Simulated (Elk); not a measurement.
# How the number of empty states moves the magnetism of KFeF3

Aim: see how far moments and order energies of KFeF3 move with the number of empty states, and what each rung costs.

Main program and level: Elk 11.2.3 (patched build); LDA (Perdew-Wang); all-electron APW+lo, Dirac cores, scalar-relativistic bands.

This is a report of a sequence of runs, with most program output left out.

### Step 1. The starting structure

It takes space group Pm-3m (No. 221, cubic). Conventional cell: a = 4.120 Å, b = 4.120 Å, c = 4.120 Å, α = 90.00°, β = 90.00°, γ = 90.00°. Nearest to K lie 12 F at 2.91 Å. Nearest to Fe lie 6 F at 2.06 Å. Nearest to F lie 2 Fe at 2.06 Å and 4 K at 2.91 Å. Farther neighbours and most contacts between anions are not listed.

Structure file:

```cif
data_structure
_symmetry_space_group_name_H-M 'Pm-3m'
_symmetry_Int_Tables_number 221
_cell_length_a 4.1198
_cell_length_b 4.1198
_cell_length_c 4.1198
_cell_angle_alpha 90.000
_cell_angle_beta 90.000
_cell_angle_gamma 90.000
_cell_volume 69.92
loop_
_atom_site_label
_atom_site_type_symbol
_atom_site_symmetry_multiplicity
_atom_site_Wyckoff_symbol
_atom_site_fract_x
_atom_site_fract_y
_atom_site_fract_z
_atom_site_occupancy
K1 K 1 b 0.50000 0.50000 0.50000 1
Fe1 Fe 1 a 0.00000 0.00000 0.00000 1
F1 F 3 d 0.50000 0.00000 0.00000 1
```

### Step 2. Rung 1 (2 empty states an atom), start ferro +

Spin-polarised states are expanded in the spinless ones, so the number of empty states is a basis size that must be tested.

Moments are seeded by fields in the spheres (the last three columns under atoms), set against the wanted direction and reduced each loop.

elk.in

```
tasks
  0

xctype
  3

rgkmax
  7.0

nempty
  2

swidth
  0.003

reducebf
  0.6

epsengy
  1e-05

maxscl
  100

lmaxi
  2

stype
  0

spinpol
  .true.

sppath
  './'

avec
  7.78529368823 0.00000000000 0.00000000000
  0.00000000000 7.78529368823 0.00000000000
  0.00000000000 0.00000000000 7.78529368823

atoms
  3
  'K.in'
  1
  0.5000000000 0.5000000000 0.5000000000   0.000000 0.000000 0.000000
  'Fe.in'
  1
  0.0000000000 0.0000000000 0.0000000000   0.000000 0.000000 -0.600000
  'F.in'
  3
  0.5000000000 0.0000000000 0.0000000000   0.000000 0.000000 0.000000
  0.0000000000 0.5000000000 0.0000000000   0.000000 0.000000 0.000000
  0.0000000000 0.0000000000 0.5000000000   0.000000 0.000000 0.000000

ngridk
  6 6 6
```

Run with:

```
$ OMP_NUM_THREADS=2 elk
```

The job ended after 37 s (2 threads of Arm Neoverse V2, shared host; peak memory 0.11 GiB; 72 s of CPU time).

Spin moment in the muffin-tin sphere by atom:

```tsv
atom	spin moment in the muffin-tin sphere (μB)
K1	0.00
Fe2	3.51
F3	0.10
F4	0.10
F5	0.10
```

This step gave:

```yaml
magnetization: 4.000 μB
final_state: ferromagnetic
```

After 17 cycles the largest moment stands at 3.51 μB.

### Step 3. Rung 2 (4 empty states an atom), start ferro +

Changes to elk.in since step 2:

```diff
@@ -10,3 +10,3 @@
 nempty
-  2
+  4
```

Run with:

```
$ OMP_NUM_THREADS=2 elk
```

Elapsed: 45 s, on 2 threads; peak memory 0.11 GiB.

Spin moment in the muffin-tin sphere by atom:

```tsv
atom	spin moment in the muffin-tin sphere (μB)
K1	0.00
Fe2	3.55
F3	0.10
F4	0.10
F5	0.10
```

Read from the output:

```yaml
magnetization: 4.000 μB
final_state: ferromagnetic
```

The largest moment moves by +0.04 μB from rung 1, at 1.2 times its CPU time.

### Step 4. Rung 3 (8 empty states an atom), start ferro +

Changes to elk.in since step 3:

```diff
@@ -10,3 +10,3 @@
 nempty
-  4
+  8
```

Run with:

```
$ OMP_NUM_THREADS=2 elk
```

It took 58 s on 2 threads; peak memory 0.13 GiB; 1.9 min of CPU time.

Read from the output:

```
magnetization  : 4.000 μB
final state    : ferromagnetic
largest moment : 3.573 μB
```

The largest moment moves by +0.03 μB from rung 2, at 1.3 times its CPU time.

### Step 5. Rung 4 (16 empty states an atom), start ferro +

Changes to elk.in since step 4:

```diff
@@ -10,3 +10,3 @@
 nempty
-  8
+  16
```

Run with:

```
$ OMP_NUM_THREADS=2 elk
```

It took 91 s on 2 threads; peak memory 0.15 GiB.

This step gave:

- magnetization: 4.000 μB
- final state: ferromagnetic
- largest moment: 3.581 μB

The largest moment moves by +0.01 μB from rung 3, at 1.6 times its CPU time.

### Step 6. Rung 5 (30 empty states an atom), start ferro +

Changes to elk.in since step 5:

```diff
@@ -10,3 +10,3 @@
 nempty
-  16
+  30
```

Run with:

```
$ OMP_NUM_THREADS=2 elk
```

Wall time 3.1 min (2 threads); peak memory 0.24 GiB.

Numbers from this step:

```yaml
magnetization: 4.000 μB
final_state: ferromagnetic
largest_moment: 3.581 μB
```

The largest moment is that of rung 4, at 2.0 times its CPU time.

### Step 7. Another try

An input with a fault is tried, to see how the program answers.

Changes to elk.in since step 2:

```diff
@@ -10,3 +10,3 @@
 nempty
-  2
+  3
 
@@ -22,3 +22,3 @@
 maxscl
-  100
+  60
 
@@ -32,2 +32,6 @@
   .true.
+
+dft+u
+  1 1
+  9 2 0.15 0.03
```

Run with:

```
$ OMP_NUM_THREADS=2 elk
```

Run time: 0.01 s. Hardware: 2 threads; peak memory 0.05 GiB.

The input was rejected at the start.

The program's message: “Error(readinput): invalid species number in dft+u block : 9”

The fault put into the input: a U on a species that isn't there.

The first number of the line is the species' place in the list of atoms.

### Step 8. Side by side

Ladder, by row:

```tsv
rung	empty states an atom	state from the first start	moment, first (μB)	CPU time (s)
1	2	ferromagnetic	3.506	71.77
2	4	ferromagnetic	3.546	88.45
3	8	ferromagnetic	3.573	115.2
4	16	ferromagnetic	3.581	180
5	30	ferromagnetic	3.581	362
```

### Step 9. What came out

```
range of the moment in the table, first start             : 3.51 to 3.58 μB
range of CPU time                                         : 72 s to 6 min
first rung from which all stay within 0.03 μB of the last : 3
```

**Reading.** From rung 3 on the result stays within 0.0078 μB of the last rung, inside the margin of 0.03 μB set for it, at 32 % of the last rung's cost. Only the parallel start was run, so no other order was compared. The smearing is not Fermi–Dirac, so its width is no temperature.

[Logs and program files are shortened in this print: banners, set-up blocks, solver, clock and traceback lines can be left out without a mark of their own.]

[Logs are printed without paths, hosts, clocks, repeated set-up lines and the standing remarks that a program may print on its own settings, such as how far it seeks lower states.]

[Hosts, paths, dates, database ids (printed as entryN), source tags and the programs' standing remarks are cut or masked in the printed files.]

[Where a cell is said to come from a database of computed structures, the database is the Materials Project.]
